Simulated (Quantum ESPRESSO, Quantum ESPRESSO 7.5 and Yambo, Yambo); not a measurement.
## A GW chain in Yambo: Diamond (Fd-3m, 2 atoms a cell)

Wanted: ground state, empty states, screening and self-energy for Diamond (Fd-3m, 2 atoms a cell).

Program: Quantum ESPRESSO 7.5 and Yambo 5.3.0. Level of theory: PBE and many-body steps on it, plane waves. Results are calculated unless marked as measured.

**What was measured.**

- Gap 5.47 eV: experimental band gap used as input; bulk crystal (quoted in “Enhanced Electron Emission Performance and Air‐Surface Stability in ScO‐Terminated Diamond for Thermionic Energy Converters”, 2024, pmc:11600692).

- Gap 5.5 eV: band gap, experimental literature value; bulk crystal (quoted in “Fermi level pinning by defects can explain the large reported carbon 1s binding energy variations in diamond”, 2019, arxiv:1902.02958).

**1. Starting point**

It takes space group Fd-3m (No. 227, cubic). The conventional cell has a = 3.567 Å, b = 3.567 Å, c = 3.567 Å, α = 90.00°, β = 90.00°, γ = 90.00°. Nearest to C lie 4 C at 1.54 Å.

The cell and positions come from the Crystallography Open Database and are kept as given unless a step says otherwise.

**2. Ground state**

This step: Quantum ESPRESSO 7.5; DFT, PBE, plane waves, norm-conserving pseudopotentials.

The ground-state density comes first.

File pw.in:

```
&control
  calculation = 'scf'
  prefix = 'x'
  outdir = 'o'
  pseudo_dir = 'pseudo'
/
&system
  ibrav = 0
  nat = 2
  ntyp = 1
  ecutwfc = 74.0
  nbnd = 9
  force_symmorphic = .true.
/
&electrons
  conv_thr = 1e-10
  electron_maxstep = 80
  mixing_beta = 0.5
/
ATOMIC_SPECIES
  C 12.011 C.upf
CELL_PARAMETERS angstrom
  -0.0000000000 1.7833700000 1.7833700000
  1.7833700000 -0.0000000000 1.7833700000
  1.7833700000 1.7833700000 0.0000000000
ATOMIC_POSITIONS crystal
  C 0.0000000000 0.0000000000 0.0000000000
  C 0.2500000000 0.2500000000 0.2500000000
K_POINTS automatic
  10 10 10 0 0 0
```

Started as:

```sh
OMP_NUM_THREADS=1 mpirun -n 8 pw.x -nk 8 -in pw.in > pw.out
```

Log:

```text
Program PWSCF v.7.5 starts

     This program is part of the open-source Quantum ESPRESSO suite
     for quantum simulation of materials; please cite
         "P. Giannozzi et al., J. Phys.:Condens. Matter 21 395502 (2009);
         "P. Giannozzi et al., J. Phys.:Condens. Matter 29 465901 (2017);
         "P. Giannozzi et al., J. Chem. Phys. 152 154105 (2020);
     in publications or presentations arising from this work. More details at
     Message from routine setup:
     using ibrav=0 with symmetry is DISCOURAGED, use correct ibrav instead

     G-vector sticks info

     bravais-lattice index     =            0
     lattice parameter (alat)  =       4.7660  a.u.
     unit-cell volume          =      76.5510 (a.u.)^3
     number of atoms/cell      =            2
     number of atomic types    =            1
     number of electrons       =         8.00
     number of Kohn-Sham states=            9
     kinetic-energy cutoff     =      74.0000  Ry
     charge density cutoff     =     296.0000  Ry
     scf convergence threshold =      1.0E-10
     mixing beta               =       0.5000
     number of iterations used =            8  plain     mixing
     Exchange-correlation= PBE
                           (   1   4   3   4   0   0   0)

     celldm(1)=   4.766014  celldm(2)=   0.000000  celldm(3)=   0.000000
     celldm(4)=   0.000000  celldm(5)=   0.000000  celldm(6)=   0.000000

     crystal axes: (cart. coord. in units of alat)
               a(1) = (  -0.000000   0.707107   0.707107 )
               a(2) = (   0.707107  -0.000000   0.707107 )
               a(3) = (   0.707107   0.707107   0.000000 )

     reciprocal axes: (cart. coord. in units 2 pi/alat)
               b(1) = ( -0.707107  0.707107  0.707107 )
               b(2) = (  0.707107 -0.707107  0.707107 )
               b(3) = (  0.707107  0.707107 -0.707107 )
     Pseudo is Norm-conserving + core correction, Zval =  4.0
     Generated using ONCVPSP code by D. R. Hamann
     Using radial grid of 1248 points,  4 beta functions with:
     C                 4.00    12.01100     C ( 1.00)

     24 Sym. Ops. (no inversion) found

   Cartesian axes

     site n.     atom                  positions (alat units)
         1        C      tau(   1) = (   0.0000000   0.0000000   0.0000000  )
         2        C      tau(   2) = (   0.3535534   0.3535534   0.3535534  )

     number of k points=    47
                       cart. coord. in units 2pi/alat
        k(    1) = (   0.0000000   0.0000000   0.0000000), wk =   0.0020000
        k(    2) = (   0.0707107   0.0707107  -0.0707107), wk =   0.0160000
        k(    3) = (   0.1414214   0.1414214  -0.1414214), wk =   0.0160000
        k(    4) = (   0.2121320   0.2121320  -0.2121320), wk =   0.0160000
        k(    5) = (   0.2828427   0.2828427  -0.2828427), wk =   0.0160000
        k(    6) = (  -0.3535534  -0.3535534   0.3535534), wk =   0.0080000
        k(    7) = (   0.1414214  -0.0000000   0.0000000), wk =   0.0120000
        k(    8) = (   0.2121320   0.0707107  -0.0707107), wk =   0.0480000
        k(    9) = (   0.2828427   0.1414214  -0.1414214), wk =   0.0480000
        k(   10) = (   0.3535534   0.2121320  -0.2121320), wk =   0.0480000
     [... 35 further rows ...]
        k(   46) = (  -0.0707107  -0.3535534   0.6363961), wk =   0.0480000
        k(   47) = (  -0.7071068   0.2828427   0.0000000), wk =   0.0240000

     Dense  grid:     6615 G-vectors     FFT dimensions: (  27,  27,  27)

     Initial potential from superposition of free atoms

     starting charge       7.9999, renormalised to       8.0000
     Starting wfcs are    8 randomized atomic wfcs +    1 random wfcs

     per-process dynamical memory:     8.5 Mb

     Self-consistent Calculation

     iteration #  1     ecut=    74.00 Ry     beta= 0.50

     total energy              =     -24.07578340 Ry
     estimated scf accuracy    <       0.11539603 Ry

     iteration #  2     ecut=    74.00 Ry     beta= 0.50

     total energy              =     -24.07376316 Ry
     estimated scf accuracy    <       0.01688858 Ry

     iteration #  3     ecut=    74.00 Ry     beta= 0.50

     total energy              =     -24.07527951 Ry
     estimated scf accuracy    <       0.00018064 Ry

     iteration #  4     ecut=    74.00 Ry     beta= 0.50

     total energy              =     -24.07530937 Ry
     estimated scf accuracy    <       0.00000626 Ry

     iteration #  5     ecut=    74.00 Ry     beta= 0.50

     total energy              =     -24.07531039 Ry
     estimated scf accuracy    <       0.00000022 Ry

     iteration #  6     ecut=    74.00 Ry     beta= 0.50

     total energy              =     -24.07531037 Ry
     estimated scf accuracy    <       0.00000008 Ry

     iteration #  7     ecut=    74.00 Ry     beta= 0.50

     total energy              =     -24.07531038 Ry
     estimated scf accuracy    <          6.1E-09 Ry

     iteration #  8     ecut=    74.00 Ry     beta= 0.50

     End of self-consistent calculation

          k = 0.0000 0.0000 0.0000 (   869 PWs)   bands (ev):

    -8.1303  13.3585  13.3585  13.3585  18.9841  18.9841  18.9841  26.6878
    32.6551

          k = 0.0707 0.0707-0.0707 (   845 PWs)   bands (ev):

    -7.8537  11.6837  12.9120  12.9120  19.5708  19.5708  19.9297  26.9242
    33.0996

          k = 0.1414 0.1414-0.1414 (   833 PWs)   bands (ev):

    -7.0288   8.4748  12.0326  12.0326  20.7046  20.7046  21.1406  27.5827
    33.8681

          k = 0.2121 0.2121-0.2121 (   827 PWs)   bands (ev):

     [... further k-points ...]

     highest occupied, lowest unoccupied level (ev):    13.3585   17.5877

!    total energy              =     -24.07531038 Ry
     estimated scf accuracy    <          1.2E-11 Ry

     The total energy is the sum of the following terms:
     one-electron contribution =       8.24760137 Ry
     hartree contribution      =       1.93188887 Ry
     xc contribution           =      -8.68011212 Ry
     ewald contribution        =     -25.57468850 Ry

     convergence has been achieved in   8 iterations

     XML data file, charge density, pseudopotentials, collected wavefunctions

=------------------------------------------------------------------------------=
   JOB DONE.
=------------------------------------------------------------------------------=
```

Run time: 1.6 s. Hardware: 8 MPI ranks of Arm Neoverse V1, shared host; peak memory 0.05 GiB.

This step gave:

- total energy: -327.5613 eV
- gap: 4.229 eV
- k of the valence top: 0, 0, 0
- k of the conduction bottom: 0, 0.4, 0.4
- least direct gap: 5.626 eV

The gap is indirect, with the least direct gap 1.40 eV higher.

**3. Bands along the symmetry lines**

The cheap functional maps the bands first; the places of the edges decide which points the dearer methods must see.

File pw.in:

```
&control
  calculation = 'bands'
  prefix = 'x'
  outdir = 'o'
  pseudo_dir = 'pseudo'
/
&system
  ibrav = 0
  nat = 2
  ntyp = 1
  ecutwfc = 74.0
  nbnd = 10
  force_symmorphic = .true.
/
&electrons
  conv_thr = 1e-9
  electron_maxstep = 80
  diago_full_acc = .true.
  diago_thr_init = 5e-6
/
ATOMIC_SPECIES
  C 12.011 C.upf
CELL_PARAMETERS angstrom
  -0.0000000000 1.7833700000 1.7833700000
  1.7833700000 -0.0000000000 1.7833700000
  1.7833700000 1.7833700000 0.0000000000
ATOMIC_POSITIONS crystal
  C 0.0000000000 0.0000000000 0.0000000000
  C 0.2500000000 0.2500000000 0.2500000000
K_POINTS crystal
  50
  0.00000000 0.00000000 0.00000000 1
  0.06250000 0.00000000 0.06250000 1
  0.12500000 0.00000000 0.12500000 1
  0.18750000 0.00000000 0.18750000 1
  0.25000000 0.00000000 0.25000000 1
  0.31250000 0.00000000 0.31250000 1
  0.37500000 0.00000000 0.37500000 1
  0.43750000 0.00000000 0.43750000 1
  0.50000000 0.00000000 0.50000000 1
  0.51562500 0.03125000 0.51562500 1
  0.53125000 0.06250000 0.53125000 1
  0.54687500 0.09375000 0.54687500 1
  0.56250000 0.12500000 0.56250000 1
  0.57812500 0.15625000 0.57812500 1
  0.59375000 0.18750000 0.59375000 1
  0.60937500 0.21875000 0.60937500 1
  0.62500000 0.25000000 0.62500000 1
  0.37500000 0.37500000 0.75000000 1
  0.32812500 0.32812500 0.65625000 1
  0.28125000 0.28125000 0.56250000 1
  0.23437500 0.23437500 0.46875000 1
  0.18750000 0.18750000 0.37500000 1
  0.14062500 0.14062500 0.28125000 1
  0.09375000 0.09375000 0.18750000 1
  0.04687500 0.04687500 0.09375000 1
  0.00000000 0.00000000 0.00000000 1
  0.06250000 0.06250000 0.06250000 1
  0.12500000 0.12500000 0.12500000 1
  0.18750000 0.18750000 0.18750000 1
  0.25000000 0.25000000 0.25000000 1
  0.31250000 0.31250000 0.31250000 1
  0.37500000 0.37500000 0.37500000 1
  0.43750000 0.43750000 0.43750000 1
  0.50000000 0.50000000 0.50000000 1
  0.50000000 0.46875000 0.53125000 1
  0.50000000 0.43750000 0.56250000 1
  0.50000000 0.40625000 0.59375000 1
  0.50000000 0.37500000 0.62500000 1
  0.50000000 0.34375000 0.65625000 1
  0.50000000 0.31250000 0.68750000 1
  0.50000000 0.28125000 0.71875000 1
  0.50000000 0.25000000 0.75000000 1
  0.50000000 0.21875000 0.71875000 1
  0.50000000 0.18750000 0.68750000 1
  0.50000000 0.15625000 0.65625000 1
  0.50000000 0.12500000 0.62500000 1
  0.50000000 0.09375000 0.59375000 1
  0.50000000 0.06250000 0.56250000 1
  0.50000000 0.03125000 0.53125000 1
  0.50000000 0.00000000 0.50000000 1
```

Log:

```text
[banner, memory and clock lines left out]
Program PWSCF v.7.5 starts

     Atomic positions and unit cell read from directory:
     o/x.save/

     Message from routine setup:
     using ibrav=0 with symmetry is DISCOURAGED, use correct ibrav instead

     G-vector sticks info

     bravais-lattice index     =            0
     lattice parameter (alat)  =       4.7660  a.u.
     unit-cell volume          =      76.5510 (a.u.)^3
     number of atoms/cell      =            2
     number of atomic types    =            1
     number of electrons       =         8.00
     number of Kohn-Sham states=           10
     kinetic-energy cutoff     =      74.0000  Ry
     charge density cutoff     =     296.0000  Ry
     Exchange-correlation= PBE
                           (   1   4   3   4   0   0   0)

     celldm(1)=   4.766014  celldm(2)=   0.000000  celldm(3)=   0.000000
     celldm(4)=   0.000000  celldm(5)=   0.000000  celldm(6)=   0.000000

     crystal axes: (cart. coord. in units of alat)
               a(1) = (  -0.000000   0.707107   0.707107 )
               a(2) = (   0.707107  -0.000000   0.707107 )
               a(3) = (   0.707107   0.707107   0.000000 )

     reciprocal axes: (cart. coord. in units 2 pi/alat)
               b(1) = ( -0.707107  0.707107  0.707107 )
               b(2) = (  0.707107 -0.707107  0.707107 )
               b(3) = (  0.707107  0.707107 -0.707107 )
     Pseudo is Norm-conserving + core correction, Zval =  4.0
     Generated using ONCVPSP code by D. R. Hamann
     Using radial grid of 1248 points,  4 beta functions with:
     C                 4.00    12.01100     C ( 1.00)

     24 Sym. Ops. (no inversion) found

   Cartesian axes

     site n.     atom                  positions (alat units)
         1        C      tau(   1) = (   0.0000000   0.0000000   0.0000000  )
         2        C      tau(   2) = (   0.3535534   0.3535534   0.3535534  )

     number of k points=    50
                       cart. coord. in units 2pi/alat
        k(    1) = (   0.0000000   0.0000000   0.0000000), wk =   0.0400000
        k(    2) = (   0.0000000   0.0883883   0.0000000), wk =   0.0400000
        k(    3) = (   0.0000000   0.1767767   0.0000000), wk =   0.0400000
[...]
[... 38 further rows ...]
        k(   49) = (   0.0441942   0.7071068   0.0000000), wk =   0.0400000
        k(   50) = (   0.0000000   0.7071068   0.0000000), wk =   0.0400000

     Dense  grid:     6615 G-vectors     FFT dimensions: (  27,  27,  27)

     The potential is recalculated from file :
     o/x.save/charge-density

     Starting wfcs are    8 randomized atomic wfcs +    2 random wfcs

     Band Structure Calculation

     End of band structure calculation

          k = 0.0000 0.0000 0.0000 (   869 PWs)   bands (ev):

    -8.1303  13.3585  13.3585  13.3585  18.9841  18.9841  18.9841  26.6878
    32.6551  40.2185

          k = 0.0000 0.0884 0.0000 (   857 PWs)   bands (ev):

    -7.9862  12.8048  12.8048  13.0081  18.8721  19.6614  19.6614  26.7808
    32.9077  37.0016

          k = 0.0000 0.1768 0.0000 (   841 PWs)   bands (ev):

    -7.5547  11.6312  11.6312  12.0337  18.5779  21.2005  21.2005  26.6860
    33.5980  34.2423

          k = 0.0000 0.2652-0.0000 (   833 PWs)   bands (ev):

[...]
k =-0.0000 0.4419 0.0000 (   829 PWs)   bands (ev):

[...]
k = 0.0000 0.5303-0.0000 (   817 PWs)   bands (ev):

[...]
k =-0.0000 0.6187 0.0000 (   810 PWs)   bands (ev):

[...]
k = 0.5303 0.5303-0.0000 (   824 PWs)   bands (ev):

[...]
k = 0.1326 0.7071-0.0000 (   812 PWs)   bands (ev):

[...]
k = 0.0884 0.7071-0.0000 (   814 PWs)   bands (ev):

[...]
k = 0.0442 0.7071 0.0000 (   810 PWs)   bands (ev):

     0.6056   0.6056   6.9628   6.9628  18.3335  18.3335  30.1085  30.1085
    36.5032  36.5032

          k = 0.0000 0.7071 0.0000 (   806 PWs)   bands (ev):

     0.5824   0.5824   7.0431   7.0431  18.1846  18.1846  30.1783  30.1783
    36.5918  36.5918

     XML data file, pseudopotentials, collected wavefunctions
```

It took 1 s on 8 MPI ranks; peak memory 0.05 GiB.

Numbers from this step:

- gap: 4.190 eV
- k of the valence top: 0, 0, 0
- k of the conduction bottom: 0.375, 0, 0.375
- least direct gap: 5.626 eV

The gap is 4.190 eV, −0.039 eV from the run before at this level.

The electronic bands at the labelled points (eV, zero at the top of the highest filled band; v1 is the highest filled band, c1 the lowest empty one):

```
    point      v4      v3     v2     v1     c1     c2     c3     c4
        Γ  -21.49    0.00   0.00   0.00   5.63   5.63   5.63  13.33
  halfway  -19.21   -4.52  -4.13  -4.13   4.49  10.32  11.62  11.62
        X  -12.78  -12.78  -6.32  -6.32   4.83   4.83  16.82  16.82
  halfway  -12.69  -12.52  -7.58  -6.08   5.06   6.73  16.13  16.47
        U  -12.99  -11.74  -9.33  -5.38   5.74  10.80  14.39  15.64
jump to K  -12.99  -11.74  -9.33  -5.38   5.74  10.80  14.39  15.64
  halfway  -18.93   -6.52  -5.57  -1.75   8.19   8.69  10.10  13.68
        Γ  -21.49    0.00   0.00   0.00   5.63   5.63   5.63  13.33
  halfway  -19.77   -6.60  -1.75  -1.75   7.83   7.83   8.19  14.64
        L  -15.71  -13.39  -2.81  -2.81   8.52   8.52   8.89  15.71
  halfway  -14.70  -12.38  -6.32  -4.70   8.36   9.50  13.08  14.89
        W  -11.99  -11.99  -8.33  -8.33  10.68  10.68  12.35  12.35
  halfway  -12.44  -12.44  -7.33  -7.33   6.93   6.93  15.58  15.58
        X  -12.78  -12.78  -6.32  -6.32   4.83   4.83  16.82  16.82
```

The electronic bands as a text plot (rows in eV, shown from -8.0 to 10.2 only):

```
    9.8 |    +           +    +++                     ++ + +
    9.1 |                       +              +++++++ ++   +
    8.3 |       ++            +++++         +++++++++++
    7.5 |  ++           +   ++     ++      ++
    6.8 |         +    +   +     ++      ++                  +
    6.0 | +               +        +++  +                     +
    5.3 |++++      ++ ++++            ++                       ++
    4.5 |    ++++++++++
    3.7 |
    3.0 |
    2.2 |
    1.5 |
    0.7 |
    0.0 |**                        ******
   -0.8 | *                      **  *  ***
   -1.6 |  **                   *          **
   -2.3 |                     **   **    **  ***
   -3.1 |    *                                  *****
   -3.8 |     **            **   **                 **
   -4.6 |     **           *     **        *          *
   -5.3 |       **       **     *                    * *
   -6.1 |         *******                             *         *
   -6.9 |       **    *       ***           *           *     **
   -7.6 |              *                               * *   *
         Γ           X  U|K            Γ         L        W     X
```

(Continued in part 2 of 3.)

[Paths, hosts, dates, memory and timing lines, banners, echoed tables and standing remarks are left out of the program output.]

[Logs are printed without paths, hosts, clocks, repeated set-up lines and the standing remarks that a program may print on its own settings, such as how far it seeks lower states.]

[Runs of the session that timed out or met a known fault of the program may be left out.]

[Hosts, paths, dates, database ids (printed as entryN), source tags and the programs' standing remarks are cut or masked in the printed files.]
